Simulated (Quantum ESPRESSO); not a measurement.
# Core-hole calculation of the Cl K edge in RbCl (Pm-3m)

What does one-electron theory with a core hole give for the Cl K edge of RbCl (Pm-3m)?

Method: X-ray absorption near-edge structure, plane-wave PAW LDA, one-electron final states by a Lanczos continued fraction, in Quantum ESPRESSO 7.5.

## 1. Starting point

The structure is cubic, space group Pm-3m (No. 221). Conventional cell: a = 3.740 Å, b = 3.740 Å, c = 3.740 Å, α = 90.00°, β = 90.00°, γ = 90.00°. Rb has 8 Cl at 3.24 Å nearest. Nearest to Cl lie 8 Rb at 3.24 Å. Farther neighbours and most contacts between anions are not listed.

## 2. The field without a hole

The ground state comes first: it tells whether the system has a gap, which decides how the excited electron is treated.

The PAW data sets are made with ld1.x, with reconstruction data.

scf.in reads:

```
&control
   calculation='scf', prefix='x', pseudo_dir='../pp', outdir='tmp', tprnfor=.true.
/
&system
   ibrav=0, nat=2, ntyp=2, nbnd=12
   ecutwfc=51, ecutrho=290
   occupations='smearing', smearing='mv', degauss=0.015
/
&electrons
   conv_thr=2.0e-08, electron_maxstep=120
   mixing_beta=0.5
/
ATOMIC_SPECIES
Rb 1.0 Rb.lda-spn-kjpaw.UPF
Cl3 1.0 Cl.lda-nl-kjpaw.UPF
CELL_PARAMETERS angstrom
  3.74000000 0.00000000 0.00000000
  0.00000000 3.74000000 0.00000000
  0.00000000 0.00000000 3.74000000
ATOMIC_POSITIONS crystal
Rb   0.00000000 0.00000000 0.00000000
Cl3  0.50000000 0.50000000 0.50000000
K_POINTS automatic
7 7 7 0 0 0
```

Command:

```console
$ OMP_NUM_THREADS=1 mpirun --oversubscribe --bind-to none -np 4 pw.x -nk 4 -in scf.in > scf.out
```

Output:

```text
     [... banner and references ...]
using ibrav=0 with symmetry is DISCOURAGED, use correct ibrav instead

     G-vector sticks info
     --------------------

     Using Slab Decomposition

     bravais-lattice index     =            0
     lattice parameter (alat)  =       7.0676  a.u.
     unit-cell volume          =     353.0298 (a.u.)^3
     number of atoms/cell      =            2
     number of atomic types    =            2
     number of electrons       =        16.00
     number of Kohn-Sham states=           12
     kinetic-energy cutoff     =      51.0000  Ry
     charge density cutoff     =     290.0000  Ry
     scf convergence threshold =      2.0E-08
     mixing beta               =       0.5000
     number of iterations used =            8  plain     mixing
     Exchange-correlation= SLA  PZ   NOGX NOGC
                           (   1   1   0   0   0   0   0)

     celldm(1)=   7.067576  celldm(2)=   0.000000  celldm(3)=   0.000000
     celldm(4)=   0.000000  celldm(5)=   0.000000  celldm(6)=   0.000000

     crystal axes: (cart. coord. in units of alat)
               a(1) = (   1.000000   0.000000   0.000000 )
               a(2) = (   0.000000   1.000000   0.000000 )
               a(3) = (   0.000000   0.000000   1.000000 )

     reciprocal axes: (cart. coord. in units 2 pi/alat)
               b(1) = (  1.000000  0.000000  0.000000 )
               b(2) = (  0.000000  1.000000  0.000000 )
               b(3) = (  0.000000  0.000000  1.000000 )

     PseudoPot. #1 for Rb:     Pseudo is Projector augmented-wave + core cor, Zval =  9.0

     PseudoPot. #2 for Cl:     Pseudo is Projector augmented-wave + core cor, Zval =  7.0

     atomic species   valence    mass     pseudopotential
     Rb                9.00     1.00000     Rb( 1.00)
     Cl3               7.00     1.00000     Cl( 1.00)

     48 Sym. Ops., with inversion, found

   Cartesian axes

     site n.     atom                  positions (alat units)
         1        Rb     tau(   1) = (   0.0000000   0.0000000   0.0000000  )
         2        Cl3    tau(   2) = (   0.5000000   0.5000000   0.5000000  )

     number of k points=    20  Marzari-Vanderbilt smearing, width (Ry)=  0.0150
                       cart. coord. in units 2pi/alat
        k(    1) = (   0.0000000   0.0000000   0.0000000), wk =   0.0058309
        k(    2) = (   0.0000000   0.0000000   0.1428571), wk =   0.0349854
        k(    3) = (   0.0000000   0.0000000   0.2857143), wk =   0.0349854
        k(    4) = (   0.0000000   0.0000000   0.4285714), wk =   0.0349854
        k(    5) = (   0.0000000   0.1428571   0.1428571), wk =   0.0699708
[...]
k(   18) = (   0.2857143   0.2857143   0.4285714), wk =   0.1399417
        k(   19) = (   0.2857143   0.4285714   0.4285714), wk =   0.1399417
        k(   20) = (   0.4285714   0.4285714   0.4285714), wk =   0.0466472

     Dense  grid:    29423 G-vectors     FFT dimensions: (  40,  40,  40)

     Smooth grid:    17365 G-vectors     FFT dimensions: (  36,  36,  36)

     Initial potential from superposition of free atoms

     starting charge      15.9817, renormalised to      16.0000
     Starting wfcs are   12 randomized atomic wfcs
     Checking if some PAW data can be deallocated...

     per-process dynamical memory:    29.0 Mb

     Self-consistent Calculation

     iteration #  1     ecut=    51.00 Ry     beta= 0.50
     Davidson diagonalization with overlap
     ethr =  1.00E-02,  avg # of iterations =  6.7

     Threshold (ethr) on eigenvalues was too large:
     Diagonalizing with lowered threshold

     Davidson diagonalization with overlap
     ethr =  3.67E-04,  avg # of iterations =  3.1

     total energy              =    -309.61075910 Ry
     estimated scf accuracy    <       0.05731515 Ry

     iteration #  2     ecut=    51.00 Ry     beta= 0.50
     Davidson diagonalization with overlap
     ethr =  3.58E-04,  avg # of iterations =  2.5

     total energy              =    -309.62446572 Ry
     estimated scf accuracy    <       0.00341353 Ry

     iteration #  3     ecut=    51.00 Ry     beta= 0.50
     Davidson diagonalization with overlap
     ethr =  2.13E-05,  avg # of iterations =  4.9

     total energy              =    -309.62459668 Ry
     estimated scf accuracy    <       0.00059060 Ry

     iteration #  4     ecut=    51.00 Ry     beta= 0.50
     Davidson diagonalization with overlap
     ethr =  3.69E-06,  avg # of iterations =  2.9

     total energy              =    -309.62463533 Ry
     estimated scf accuracy    <       0.00001680 Ry

     iteration #  5     ecut=    51.00 Ry     beta= 0.50
     Davidson diagonalization with overlap
     ethr =  1.05E-07,  avg # of iterations =  2.1

     total energy              =    -309.62464078 Ry
     estimated scf accuracy    <       0.00000147 Ry

     iteration #  6     ecut=    51.00 Ry     beta= 0.50
     Davidson diagonalization with overlap
     ethr =  9.18E-09,  avg # of iterations =  2.0

     total energy              =    -309.62464119 Ry
     estimated scf accuracy    <       0.00000022 Ry

     iteration #  7     ecut=    51.00 Ry     beta= 0.50
     Davidson diagonalization with overlap
     ethr =  1.40E-09,  avg # of iterations =  2.0

     End of self-consistent calculation

          k = 0.0000 0.0000 0.0000 (  2109 PWs)   bands (ev):

   -20.4902  -8.8032  -4.3379  -4.3379  -4.3379   3.7123   3.7123   3.7123
     9.0732   9.5370   9.5370  15.1217

          k = 0.0000 0.0000 0.1429 (  2156 PWs)   bands (ev):

   -20.4769  -8.8192  -4.3992  -4.3140  -4.3140   3.2514   3.6706   3.6706
     9.6588   9.7246  10.1309  14.9756

          k = 0.0000 0.0000 0.2857 (  2172 PWs)   bands (ev):

   -20.4467  -8.8615  -4.5111  -4.2592  -4.2592   2.4204   3.5736   3.5736
    10.2623  10.9598  11.5082  14.8264

          k = 0.0000 0.0000 0.4286 (  2144 PWs)   bands (ev):

   -20.4222  -8.9018  -4.5758  -4.2142  -4.2142   1.8654   3.4925   3.4925
    10.9731  12.2470  12.6282  13.5710

          k = 0.0000 0.1429 0.1429 (  2165 PWs)   bands (ev):

   -20.4639  -8.8200  -4.4877  -4.3030  -4.2916   3.0833   3.4756   3.6469
    10.0608  10.1214  10.4969  14.6391

[...]
k = 0.2857 0.2857 0.4286 (  2180 PWs)   bands (ev):

   -20.3475  -8.5357  -4.8742  -4.6857  -4.6150   2.4771   2.5989   3.0374
    11.7823  12.2229  12.5482  13.6858

          k = 0.2857 0.4286 0.4286 (  2183 PWs)   bands (ev):

   -20.3270  -8.4400  -4.9048  -4.8898  -4.5921   2.3960   2.4311   2.7552
    11.8139  12.5034  12.9652  13.3617

          k = 0.4286 0.4286 0.4286 (  2209 PWs)   bands (ev):

   -20.3071  -8.3660  -4.8409  -4.8212  -4.8212   2.1936   2.1936   2.3141
    12.8688  13.4571  13.4571  14.3157

     the Fermi energy is     7.2392 ev

!    total energy              =    -309.62464124 Ry
     total all-electron energy =     -6876.050729 Ry
     estimated scf accuracy    <          2.4E-09 Ry
     smearing contrib. (-TS)   =      -0.00000000 Ry
     internal energy E=F+TS    =    -309.62464124 Ry

     The total energy is F=E-TS. E is the sum of the following terms:
     one-electron contribution =      -6.49589574 Ry
     hartree contribution      =      11.29418054 Ry
     xc contribution           =     -26.22792601 Ry
     ewald contribution        =     -66.48568393 Ry
     one-center paw contrib.   =    -221.70931610 Ry

     convergence has been achieved in   7 iterations

     Forces acting on atoms (cartesian axes, Ry/au):

     atom    1 type  1   force =     0.00000000    0.00000000    0.00000000
     atom    2 type  2   force =     0.00000000    0.00000000    0.00000000

     Total force =     0.000000     Total SCF correction =     0.000000

     XML data file, charge density, pseudopotentials, collected wavefunctions

=------------------------------------------------------------------------------=
   JOB DONE.
=------------------------------------------------------------------------------=
```

Elapsed: 2.5 s, on 4 MPI ranks of AMD EPYC 9R45, shared host; peak memory 0.09 GiB.

Absorbing atoms carry a label of their own (element plus a letter or digit), as the spectrum program needs them as separate species.

The mesh shows a gap of 5.33 eV, so the hole is first treated in a charged cell, without the excited electron.

## 3. Spectrum without a core hole, Cl atom 2

Without a hole the spectrum is the empty density of states of the right symmetry on the absorber, weighted by matrix elements. It needs only the small cell and serves as the baseline.

The absorber has 8 Rb at 3.24 Å (cubic, site symmetry m-3m).

xspectra.in reads:

```
&input_xspectra
   calculation='xanes_dipole', edge='K'
   prefix='x', outdir='tmp', xiabs=2, xe0=6.408
   xonly_plot=.false., x_save_file='xanes.sav'
   xniter=3000, xcheck_conv=20, xerror=0.005
   xcoordcrys=.false., xepsilon(1)=1, xepsilon(2)=0, xepsilon(3)=0
/
&plot
   xnepoint=413, xemin=-10, xemax=45, terminator=.true., cut_occ_states=.true.
   xgamma=0.4
/
&pseudos
   filecore='../Cl.wfc'
/
&cut_occ
   cut_desmooth=0.1, cut_stepl=0.05, cut_stepu=0.05, cut_ierror=1e-5
/
6 6 6 0 0 0
```

Command:

```console
$ OMP_NUM_THREADS=1 mpirun --oversubscribe --bind-to none -np 4 xspectra.x -nk 4 -in xspectra.in > xspectra.out
```

Output:

```text
     [... banner and references ...]
Reading input_file

     calculation: xanes_dipole

     xepsilon  [cartesian coordinates]:   1.000000   0.000000   0.000000

     xonly_plot: FALSE
        => complete calculation: Lanczos + spectrum plot

     filecore (core-wavefunction file): ../Cl.wfc

     main plot parameters:
        cut_occ_states: TRUE
        gamma_mode:  constant
        -> using xgamma [eV]:  0.40
        xemin [eV]: -10.00
        xemax [eV]:  45.00
        xnepoint:  413
        xe0 [eV]:   6.408000 (energy zero read in input file)

[...]
Results of STEP 1 successfully written in x_save_file
     x_save_file name:
     ->  xanes.sav
     x_save_file version:  2

     ... End STEP 1 ...

     ... Begin STEP 2 ...

     The spectrum is calculated using the following parameters:
        xe0 [eV]:    6.4080
        the occupied states are elimintate from the spectrum
        xemin [eV]: -10.00
        xemax [eV]:  45.00
        xnepoint:  413
        constant broadening parameter [eV]:    0.400
        Core level energy [eV]:  -2822.
         (from electron binding energy of neutral atoms in X-ray data booklet)

     Cross-section successfully written in xanes.dat

     ... End STEP 2 ...

                                END JOB XSpectra
```

Elapsed: 6.5 s, on 4 MPI ranks; peak memory 0.08 GiB; 25 s of CPU time.

The Cl K spectrum, Cl atom 2, no core hole (energy from the lowest empty level; intensity scaled to a mean of 1 over the first 20 eV; the points at xe0, where the cut of filled states can leave a spike, are interpolated):

```
E (eV)  intensity
  -2.0       0.04
  -1.4       0.05
  -0.8       0.07
  -0.2       0.10
   0.4       0.16
   1.0       0.34
   1.6       0.62
   2.2       0.91
   2.8       1.03
   3.4       1.18
   4.0       1.42
   4.6       2.18
   5.2       2.55
   5.8       1.99
   6.4       1.37
   7.0       1.00
   7.6       0.68
   8.2       0.53
   8.8       0.58
   9.4       0.84
  10.0       0.95
  10.6       0.61
  11.2       0.65
  11.8       0.78
  12.4       0.81
  13.0       0.72
  13.6       0.58
  14.2       0.83
  14.8       0.93
  15.4       1.02
  16.0       0.95
  16.6       0.93
  17.2       0.97
  17.8       1.03
  18.4       1.45
  19.0       1.31
  19.6       1.31
  20.2       1.12
  20.8       0.87
  21.4       0.80
  22.0       0.93
  22.6       0.99
  23.2       0.80
  23.8       0.60
  24.4       0.94
  25.0       0.87
  25.6       1.02
  26.2       1.34
  26.8       1.20
  27.4       0.88
  28.0       0.87
  28.6       0.85
  29.2       0.92
  29.8       0.92
  30.4       0.95
  31.0       0.93
  31.6       1.04
```

Main maxima below 24 eV (height): 5.0 eV (2.59), 9.8 eV (1.00), 12.3 eV (0.82), 15.6 eV (1.07), 18.4 eV (1.46) and 22.8 eV (1.07). A K edge sees empty p states on the absorber.

## 4. Another broadening

The final state's lifetime shortens with energy, so measured features broaden above the edge; the saved Lanczos coefficients are redrawn with a width that grows.

xspectra_plot.in reads:

```
&input_xspectra
   calculation='xanes_dipole', edge='K'
   prefix='x', outdir='tmp', xiabs=2, xe0=6.408
   xonly_plot=.true., x_save_file='xanes.sav'
   xniter=3000, xcheck_conv=20, xerror=0.005
   xcoordcrys=.false., xepsilon(1)=1, xepsilon(2)=0, xepsilon(3)=0
/
&plot
   xnepoint=413, xemin=-10, xemax=45, terminator=.true., cut_occ_states=.true.
   gamma_mode='variable', gamma_energy(1)=4, gamma_energy(2)=25, gamma_value(1)=0.32, gamma_value(2)=2.5
/
&pseudos
   filecore='../Cl.wfc'
/
&cut_occ
   cut_desmooth=0.1, cut_stepl=0.05, cut_stepu=0.05, cut_ierror=1e-5
/
6 6 6 0 0 0
```

Command:

```console
$ OMP_NUM_THREADS=1 xspectra.x -in xspectra_plot.in > xspectra_plot.out
```

Output:

```text
     [... banner and references ...]
Reading input_file
     -------------------------------------------------------------------------

     calculation: xanes_dipole

     xonly_plot: TRUE
        => only the spectrum plot

     main plot parameters:
        cut_occ_states: TRUE
        gamma_mode:  variable
        -> first, constant up to point ( 4.00, 0.32) [eV]
        -> then, linear up to point (25.00, 2.50) [eV]
        -> finally, constant up to xemax
        xemin [eV]: -10.00
        xemax [eV]:  45.00
        xnepoint:  413
[...]
xemin [eV]: -10.00
        xemax [eV]:  45.00
        xnepoint:  413
        energy-dependent broadening parameter:
         -> first, constant up to point ( 4.00, 0.32) [eV]
         -> then, linear up to point (25.00, 2.50) [eV]
         -> finally, constant up to xemax
        Core level energy [eV]:  -2822.
         (from electron binding energy of neutral atoms in X-ray data booklet)

     Cross-section successfully written in xanes.dat

     -------------------------------------------------------------------------
                                END JOB XSpectra
     -------------------------------------------------------------------------
[key lines of the parts left out:]
Fermi level [eV]:   3.7429
```

It took 1.8 s on 1 MPI rank; peak memory 0.05 GiB.

With a Lorentzian half width 0.32 eV up to 4 eV, rising linearly to 2.5 eV at 25 eV (counted from xe0, 2.7 eV below the zero used here), the maxima are 5.1 eV (2.22), 9.8 eV (0.83) and 18.7 eV (1.07).

## 5. Supercell without a hole, the energy reference

The photon energy needs a difference of total energies, so the cell and mesh of the coming hole run are first run without a hole.

scf.in reads:

```
&control
   calculation='scf', prefix='x', pseudo_dir='../pp', outdir='tmp', tprnfor=.true.
/
&system
   ibrav=0, nat=8, ntyp=2, nbnd=36
   ecutwfc=51, ecutrho=290
   occupations='fixed'
/
&electrons
   conv_thr=8.0e-08, electron_maxstep=120
   mixing_beta=0.5
/
ATOMIC_SPECIES
Rb 1.0 Rb.lda-spn-kjpaw.UPF
Cl 1.0 Cl.lda-nl-kjpaw.UPF
CELL_PARAMETERS angstrom
  3.74000000 3.74000000 3.74000000
  -3.74000000 3.74000000 -3.74000000
  -3.74000000 -3.74000000 3.74000000
ATOMIC_POSITIONS crystal
Rb   0.00000000 0.00000000 0.00000000
Rb   0.00000000 0.50000000 0.50000000
Rb   0.50000000 0.00000000 0.50000000
Rb   0.50000000 0.50000000 0.00000000
Cl   0.50000000 0.00000000 0.00000000
Cl   0.50000000 0.50000000 0.50000000
Cl   0.00000000 0.00000000 0.50000000
Cl   0.00000000 0.50000000 0.00000000
K_POINTS automatic
4 4 4 0 0 0
```

Command:

```console
$ OMP_NUM_THREADS=1 mpirun --oversubscribe --bind-to none -np 4 pw.x -nk 4 -in scf.in > scf.out
```

Output:

```text
     [... banner and references ...]
[banner, memory and clock lines left out]
Found identity + (  0.0000 -0.5000 -0.5000) symmetry
     This is a supercell, fractional translations are disabled
     using ibrav=0 with symmetry is DISCOURAGED, use correct ibrav instead

     G-vector sticks info

     bravais-lattice index     =            0
     lattice parameter (alat)  =      12.2414  a.u.
     unit-cell volume          =    1412.1193 (a.u.)^3
     number of atoms/cell      =            8
[...]
Forces acting on atoms (cartesian axes, Ry/au):

     atom    1 type  1   force =     0.00000000   -0.00000000   -0.00000000
     atom    2 type  1   force =     0.00000000   -0.00000000   -0.00000000
     atom    3 type  1   force =     0.00000000    0.00000000    0.00000000
[...]
atom    7 type  2   force =     0.00000000   -0.00000000    0.00000000
     atom    8 type  2   force =    -0.00000000   -0.00000000    0.00000000

     Total force =     0.000000     Total SCF correction =     0.000000

     XML data file, charge density, pseudopotentials, collected wavefunctions
[key lines of the parts left out:]
!    total energy              =   -1238.49855981 Ry
convergence has been achieved in   8 iterations
```

Elapsed: 8.3 s, on 4 MPI ranks; peak memory 0.25 GiB.

Reference energy: -374213.744 eV with the cores included.

(Continued in part 2 of 4.)

[Banner, clock and machine lines of the logs are left out without a mark of their own.]

[Logs are printed without paths, hosts, clocks, repeated set-up lines and the standing remarks that a program may print on its own settings, such as how far it seeks lower states.]

[Hosts, paths, dates, database ids (printed as entryN), source tags and the programs' standing remarks are cut or masked in the printed files.]

[Lists of maxima count a maximum above −3 eV only where it reaches 4 % of the highest in the window and stands out from its surroundings by 2 % of it (1.5 % where it reaches 55 %); shoulders and weaker maxima are passed over, and of the rest the first, up to two pre-edge ones and the few strongest are named.]
